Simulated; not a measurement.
**Te2Pd (Merenskyite, P-3m1): phonons and vibrational spectra**

Wanted: phonon frequencies of Te2Pd (Merenskyite, P-3m1) and what follows from them.

Main program and level: unnamed code; DFT PBEsol, scalar-relativistic, plane waves, PAW; PAW set soft_1.

**Measured values to reproduce.**

“Electronic transport properties of intermediately coupled superconductors: PdTe2 and Cu0.04PdTe2” (2017, arxiv:1704.07194) reports for PdTe2, CdI2 type, by powder XRD refinement (polycrystalline, solid state reaction, 300 K): lattice constant a 4.0368 Å [measurement temperature not stated in passage; presumably room temperature]; lattice constant c 5.1319 Å [measurement temperature not stated in passage; presumably room temperature].

For PdTe2 (flux-grown single crystal, 300 K), “Dirac semimetal PdTe2 temperature-dependent quasiparticle dynamics and electron-phonon coupling” (2020, arxiv:2012.13054) gives, by Raman scattering, 633 nm: Raman mode (Eg, in-plane Te motion) about 75.4 cm⁻¹ [Room-temperature value; peak position from Gaussian fit, about 1 cm-1 resolution]; Raman mode (A1g, out-of-plane Te motion) about 133.2 cm⁻¹ [Room-temperature value; mode softens with increasing temperature; about 1 cm-1 resolution].

This is a report of a sequence of runs, with most program output left out.

The database entry behind the starting cell has ideal inner coordinates that were not refined, so it need not match the best structure at ambient conditions.

**1. The starting structure**

The structure is trigonal, space group P-3m1 (No. 164). The conventional cell has a = 4.037 Å, b = 4.037 Å, c = 5.126 Å, α = 90.00°, β = 90.00°, γ = 120.00°. Te has 3 Pd at 2.66 Å nearest. Nearest to Pd lie 6 Te at 2.66 Å. Farther neighbours and most contacts between anions are not listed.

**2. Coarse relaxation**

A rough relaxation comes first, because large forces or stress need no tight tolerances yet.

input.yaml

```yaml
crystal:
  lattice:
    - [4.0365, 0.0, 0.0]
    - [-2.01825, 3.4957115424, 0.0]
    - [0.0, 0.0, 5.1262]
  atoms:
    - { symbol: Te, position: [0.3333333333, 0.6666666667, 0.25] }
    - { symbol: Te, position: [0.6666666667, 0.3333333333, 0.75] }
    - { symbol: Pd, position: [0.0, 0.0, 0.0] }
kpoints:
  mp_grid: { grid: [6, 6, 4] }
hamiltonian:
  xc: pbesol
  pseudopotentials: { kind: paw, paw: { folder: soft_1 }, xc_functional: pbe }
scf:
  occupations: { method: gaussian, width: 0.1 }
output:
  forces: true
  stress: true
  eigenvalues: true
relax:
  adjacent_minimum: "off"
  f_tol: 0.05
  max_steps: 80
  cell: { stress_tol: 0.5 }
```

On the command line:

```
dft run input.yaml --threads 4 --pin off --max-ram 8192MiB --backend cpu --events-out ev --progress --plain --runs-dir out
```

Elapsed: 14 s, on 4 threads of AMD EPYC (Zen 3), shared host; peak memory 0.41 GiB.

The steps of the relaxation:

| step | energy less that of the first step (eV) | largest force component (eV/Å) | pressure (GPa) | volume (Å³) |
| --- | --- | --- | --- | --- |
| 1 | 0.0000 | 0.7251 | 2.35 | 72.33 |
| 2 | 0.0348 | 0.7379 | -2.11 | 71.50 |
| 3 | -0.0482 | 0.1516 | -0.60 | 72.03 |
| 4 | -0.0516 | 0.0341 | -0.02 | 71.86 |
| 5 | -0.0515 | 0.0341 | -0.02 | 71.86 |

The log counts 1 steps on a newly chosen plane-wave basis, not all of them marked here; energy and pressure can jump at such steps. Relaxation step 2 was tried and not accepted.

Forces are held to the 12 operations that the run works with; a distortion that breaks them can't arise in this run.

| conventional cell, symmetrised | before | after | change |
| --- | --- | --- | --- |
| a (Å) | 4.037 | 4.038 | +0.0 % |
| b (Å) | 4.037 | 4.038 | +0.0 % |
| c (Å) | 5.126 | 5.087 | -0.8 % |
| volume (Å³/atom) | 24.11 | 23.95 | -0.7 % |

The atoms that moved most (Å, as changes of fractional coordinates times the final cell):

| atom | dx | dy | dz | length |
| --- | --- | --- | --- | --- |
| Te1 | 0.000 | 0.000 | 0.081 | 0.081 |
| Te2 | 0.000 | 0.000 | -0.081 | 0.081 |

Final coordinates:

```xyz
3
Lattice="4.0385 0.0000 0.0000 -2.0192 3.4974 0.0000 0.0000 0.0000 5.0874" Properties=species:S:1:pos:R:3 pbc="T T T"
Te    0.0000    2.3316    1.3527
Te    2.0192    1.1658    3.7347
Pd    0.0000    0.0000    0.0000
```

Numbers from this step:

| Item | Value |
| --- | --- |
| pressure | -0.02171 GPa |
| volume per atom | 23.95 Å³ |
| gap on the k-mesh | 0 eV |

In this step the volume went from 24.11 to 23.95 Å³/atom.

**3. Relaxation**

Harmonic phonons are second derivatives at a point where the forces vanish, and they are wanted at zero stress, so atoms and cell are relaxed first.

input.yaml, the sections that differ from step 2:

```yaml
crystal:
  lattice:
    - [4.0384973089, 0.0, 0.0]
    - [-2.0192486544, 3.4974412626, 0.0]
    - [0.0, 0.0, 5.0874490596]
  atoms:
    - { symbol: Te, position: [0.3333333333, 0.6666666667, 0.2658949039] }
    - { symbol: Te, position: [0.6666666667, 0.3333333333, 0.7341050961] }
    - { symbol: Pd, position: [0.0, 0.0, 0.0] }
kpoints:
  mp_grid: { grid: [15, 15, 10] }
output:
  forces: true
  stress: true
  eigenvalues: true
  write_density: true
  write_potential: true
  elf: true
  volumetric_format: npy
relax:
  adjacent_minimum: "off"
  f_tol: 0.005
  max_steps: 80
  cell: { stress_tol: 0.05 }
# hamiltonian, scf: as in step 2
```

Run time: 82 s. Hardware: 4 threads; peak memory 0.7 GiB; 4 min of CPU time.

Relaxation path:

| step | energy less that of the first step (eV) | largest force component (eV/Å) | pressure (GPa) | volume (Å³) |
| --- | --- | --- | --- | --- |
| 1 | 0.0000 | 0.0349 | -0.02 | 71.86 |
| 2 | 0.0017 | 0.1055 | 0.15 | 71.15 |
| 3 | -0.0003 | 0.0015 | -0.01 | 71.68 |
| 4 | -0.0003 | 0.0010 | 0.00 | 71.67 |
| 5* | -0.0003 | 0.0010 | 0.00 | 71.67 |

Relaxation steps marked * repeat the geometry before them on a plane-wave basis chosen anew for their cell, so energy and pressure can jump there. Relaxation step 2 was tried and not accepted.

Forces are held to the 12 operations that the run works with; a distortion that breaks them can't arise in this run.

| conventional cell, symmetrised | before | after | change |
| --- | --- | --- | --- |
| a (Å) | 4.038 | 4.038 | -0.0 % |
| b (Å) | 4.038 | 4.038 | -0.0 % |
| c (Å) | 5.087 | 5.074 | -0.3 % |
| volume (Å³/atom) | 23.95 | 23.89 | -0.3 % |

The relaxed structure:

```xyz
3
Lattice="4.0385 0.0000 0.0000 -2.0192 3.4974 0.0000 0.0000 0.0000 5.0743" Properties=species:S:1:pos:R:3 pbc="T T T"
Te    0.0000    2.3316    1.3556
Te    2.0192    1.1658    3.7188
Pd    0.0000    0.0000    0.0000
```

Numbers from this step:

| Item | Value |
| --- | --- |
| pressure | 0.002463 GPa |
| volume per atom | 23.89 Å³ |

ELF in the ac plane at fractional y = 0.000, with atoms of Pd within 0.2 Å of it. It is the smooth field of the valence electrons, not physical close to the nuclei.

Ten even steps from '_' (0.02) to '@' (0.55), each cell a mean:
```
==++##++--============**##++
####**====********++==++####
##**====**%%@@@@@@%%++==++##
====--++%%@@@@@@@@@@##==--==
------++%%@@@@@@@@@@##++----
..::::==##@@@@@@@@@@**==::::
____..::++##%%@@%%##==::..__
______..--++****++==::..____
______..::==++**++==::..____
____..::==**%%%%##**--..____
....::==##%%@@@@@@%%++--....
::::--++%%@@@@@@@@@@##==--::
------++%%@@@@@@@@@@##++----
**++====##@@@@@@@@%%**====**
%%##++==++########**====**%%
++**##++====++++++====**##++
--++##**------------==####==
```
Columns run along a (4.0 Å), rows up along c (5.1 Å). Atoms in or near the plane, at fractional coordinates: Pd at (0.00, 0.00).

Valence density in the ac plane at fractional y = 0.000, with atoms of Pd within 0.2 Å of it. It is the smooth field of the valence electrons, not physical close to the nuclei.

Ten steps, logarithmic in the rise over the least value, from '0' (0 e/Å³) to '9' (16 e/Å³), each cell a mean:
```
98642111112479
87532111112367
54321112112234
22111122211122
11111122211111
00001122111000
00001111110000
00000111110000
00000111110000
00000111110000
00001112111000
00011122211100
11111122211111
43221122211234
76422111112356
98642111112478
99742111113589
```
Columns run along a (4.0 Å), rows up along c (5.1 Å). Atoms in or near the plane, at fractional coordinates: Pd at (0.00, 0.00).

Electrostatic potential energy in the ac plane at fractional y = 0.000, with atoms of Pd within 0.2 Å of it. With pseudopotentials it is smooth inside the atoms' cores, unlike the true potential.

Values in eV, 17 rows by 14 columns, each cell a mean:
```
-47 -45 -25  -2  12  14  14  14  14  14   8  -8 -35 -46
-37 -31 -12   5  12  13  13  13  13  13  11   2 -21 -33
 -9  -4   6  11  13  12  10  10  11  12  13  11   2  -6
  9  11  13  14  13  11   8   8   9  11  13  13  12  10
 15  15  15  15  13  11   8   7   9  11  14  15  15  15
 17  16  16  15  14  12   9   9  10  12  14  16  16  16
 17  17  17  16  15  13  12  12  12  14  15  16  17  17
 17  17  17  16  15  14  14  13  14  15  16  16  17  17
 17  17  17  16  15  15  14  14  14  15  16  16  17  17
 17  17  17  16  15  14  13  12  13  14  15  16  17  17
 17  17  16  16  14  12  10  10  11  13  15  16  17  17
 16  16  16  15  13  11   8   8   9  11  14  15  16  16
 13  13  14  14  13  10   8   7   9  11  13  14  14  13
 -2   2   9  12  13  11  10   9  10  12  13  12   6   1
-27 -21  -4   8  13  13  12  12  12  13  12   6 -11 -23
-47 -42 -22   0  12  14  14  14  14  13   9  -6 -32 -44
-47 -47 -29  -5  11  14  15  15  15  14   7 -12 -39 -47
```
Columns run along a (4.0 Å; values clipped at the 3rd and 97th percentile), rows up along c (5.1 Å). Atoms in or near the plane, at fractional coordinates: Pd at (0.00, 0.00).

In this step the volume went from 23.95 to 23.89 Å³/atom.

**4. Tight relaxation**

Phonons need a cell at rest on their own settings, so the relaxation is repeated with tight tolerances on forces and stress on the k mesh and occupations of the first response run.

input.yaml

```yaml
crystal:
  lattice:
    - [4.0384519408, 0.0, 0.0]
    - [-2.0192259704, 3.4974019727, 0.0]
    - [0.0, 0.0, 5.0743131589]
  atoms:
    - { symbol: Te, position: [0.3333333333, 0.6666666667, 0.2671408783] }
    - { symbol: Te, position: [0.6666666667, 0.3333333333, 0.7328591217] }
    - { symbol: Pd, position: [0.0, 0.0, 0.0] }
kpoints:
  mp_grid: { grid: [16, 16, 10] }
hamiltonian:
  xc: pbesol
  pseudopotentials: { kind: paw, paw: { folder: soft_1 }, xc_functional: pbe }
scf:
  occupations: { method: methfessel_paxton, width: 0.2 }
output:
  forces: true
  stress: true
  eigenvalues: true
relax:
  adjacent_minimum: "off"
  f_tol: 0.001
  max_steps: 60
  cell: { stress_tol: 0.01 }
```

Run time: 88 s. Hardware: 4 threads; peak memory 0.73 GiB.

The steps of the relaxation:

| step | energy less that of the first step (eV) | largest force component (eV/Å) | pressure (GPa) | volume (Å³) |
| --- | --- | --- | --- | --- |
| 1 | 0.0000 | 0.0047 | -0.02 | 71.67 |
| 2 | 0.0000 | 0.0167 | 0.04 | 71.51 |
| 3 | 0.0000 | 0.0010 | 0.00 | 71.62 |
| 4 | 0.0000 | 0.0035 | 0.03 | 71.60 |
| 5 | 0.0000 | 0.0001 | 0.00 | 71.62 |
| 6* | 0.0000 | 0.0001 | 0.00 | 71.62 |

Relaxation steps marked * repeat the geometry before them on a plane-wave basis chosen anew for their cell, so energy and pressure can jump there. Relaxation steps 2, 4 were tried and not accepted.

The run keeps the 12 symmetry operations that it works with, so distortions that break them were not tested.

| conventional cell, symmetrised | before | after | change |
| --- | --- | --- | --- |
| a (Å) | 4.038 | 4.039 | +0.0 % |
| b (Å) | 4.038 | 4.039 | +0.0 % |
| c (Å) | 5.074 | 5.069 | -0.1 % |
| volume (Å³/atom) | 23.89 | 23.87 | -0.1 % |

The relaxed structure:

```
Te Pd
1.0
     4.03909    0.00000    0.00000
    -2.01954    3.49795    0.00000
     0.00000    0.00000    5.06911
Te Pd
2 1
Cartesian
  0.0000 2.3320 1.3553
  2.0195 1.1660 3.7138
  0.0000 0.0000 0.0000
```

This step gave:

```yaml
pressure: 0.001358 GPa
volume_per_atom: 23.87 Å³
```

The largest force component left is 0.074 meV/Å and the pressure is 0.001 GPa, within the tolerances set. The cell now holds 23.87 Å³/atom.

**5. Modes at Γ**

The zone centre comes first: it holds the modes that light can see, as far as symmetry allows. No field response is asked, since the mesh shows no gap.

input.yaml, the sections that differ from step 4:

```yaml
crystal:
  lattice:
    - [4.0390861248, 0.0, 0.0]
    - [-2.0195430624, 3.4979511921, 0.0]
    - [0.0, 0.0, 5.0691118518]
  atoms:
    - { symbol: Te, position: [0.3333333333, 0.6666666667, 0.2673573249] }
    - { symbol: Te, position: [0.6666666667, 0.3333333333, 0.7326426751] }
    - { symbol: Pd, position: [0.0, 0.0, 0.0] }
output:
  eigenvalues: true
phonons:
  method: dfpt
# kpoints, hamiltonian, scf: as in step 4
# relax: removed
```

The job ended after 5.5 min (4 threads; peak memory 3.8 GiB; 18 min of CPU time).

Numbers from this step:

```
sum-rule residual before enforcement                    : 1.07e-4 eV/Å²
point group                                             : -3m
highest optical mode at the zone centre (no LO-TO term) : 184.3 cm⁻¹
lowest optical zone-centre mode                         : 77.72 cm⁻¹
```

Patterns of degenerate modes are one choice out of their space. Modes at Γ, with each element's share of the kinetic energy:

| mode | frequency (cm⁻¹) | symmetry | Te % | Pd % |
| --- | --- | --- | --- | --- |
| 1 | 0.0 | acoustic | 71 | 29 |
| 2 | 0.0 | acoustic | 71 | 29 |
| 3 | 0.0 | acoustic | 71 | 29 |
| 4 | 77.7 | Eg | 100 | 0 |
| 5 | 77.7 | Eg | 100 | 0 |
| 6 | 133.8 | A1g | 100 | 0 |
| 7 | 171.8 | A2u | 29 | 71 |
| 8 | 184.3 | Eu | 29 | 71 |
| 9 | 184.3 | Eu | 29 | 71 |

Displacements in mode 5 (77.7 cm⁻¹), the largest set to 1:
```
Te1  0.00  1.00  0.00
Te2  0.00 -1.00  0.00
Pd3  0.00  0.00  0.00
```

Displacements in mode 9 (184.3 cm⁻¹), the largest set to 1:
```
Te1  0.00 -0.42  0.00
Te2  0.00 -0.42  0.00
Pd3  0.00  1.00  0.00
```

Before it was imposed, the acoustic sum rule was missed by 1.1e-4 eV/Å². Small misses are needed for a sound result but don't prove that mesh and cutoff are converged. The lowest optical mode is real, 77.7 cm⁻¹.

**6. Response at finite wavevector**

Stability and thermal properties need the whole zone. Linear response on a 2×2×2 q mesh gives force constants as far as a supercell of that size would.

input.yaml: that of step 5 with these lines changed.

```diff
@@ -20 +20,9 @@
   method: dfpt
+  qmesh: [2, 2, 2]
+  temperatures: { t_max: 1000, t_step: 50 }
+  qpath:
+    path:
+      - [[0.0, 0.0, 0.0], [0.5, 0.0, 0.0], [0.33333333, 0.33333333, 0.0], [0.0, 0.0, 0.0], [0.0, 0.0, 0.5], [0.5, 0.0, 0.5], [0.33333333, 0.33333333, 0.5], [0.0, 0.0, 0.5]]
+      - [[0.5, 0.0, 0.5], [0.5, 0.0, 0.0]]
+      - [[0.33333333, 0.33333333, 0.5], [0.33333333, 0.33333333, 0.0]]
+    npoints: 10
```

The job ended after 19 min (4 threads; peak memory 3.6 GiB).

Numbers from this step:

| Item | Value |
| --- | --- |
| sum-rule residual before enforcement | 3.72e-5 eV/Å² |
| lowest frequency on the path | -5.483 cm⁻¹ |
| highest frequency on the path or at a solved wavevector | 184.3 cm⁻¹ |
| lowest mode on the q mesh (acoustic modes at Γ apart) | 46.44 cm⁻¹ |

Frequencies (cm⁻¹) solved at each irreducible wavevector; negative means imaginary. Frequencies by wavevector, by row:

| q in reciprocal lattice units | star | mode 1 | mode 2 | mode 3 | mode 4 | mode 5 | mode 6 | mode 7 | mode 8 | mode 9 |
| --- | --- | --- | --- | --- | --- | --- | --- | --- | --- | --- |
| 0 0 0 | 1 | 0 | 0 | 0 | 77.7 | 77.7 | 133.8 | 171.8 | 184.3 | 184.3 |
| 0 0 -0.5 | 1 | 46.4 | 46.4 | 74.4 | 105.7 | 105.7 | 129.7 | 173.1 | 183.5 | 183.5 |
| 0 -0.5 0 | 3 | 77.8 | 87.8 | 88.1 | 100.2 | 102 | 131.8 | 165.2 | 175.8 | 180.5 |
| 0 -0.5 -0.5 | 3 | 57.4 | 61.6 | 75.7 | 92.9 | 118.9 | 134.9 | 166.2 | 176.6 | 180.7 |

(Continued in part 2 of 2.)

[Logs are printed without paths, hosts, clocks, repeated set-up lines and the standing remarks that a program may print on its own settings, such as how far it seeks lower states.]

[Hosts, paths, dates, database ids (printed as entryN), source tags and the programs' standing remarks are cut or masked in the printed files.]
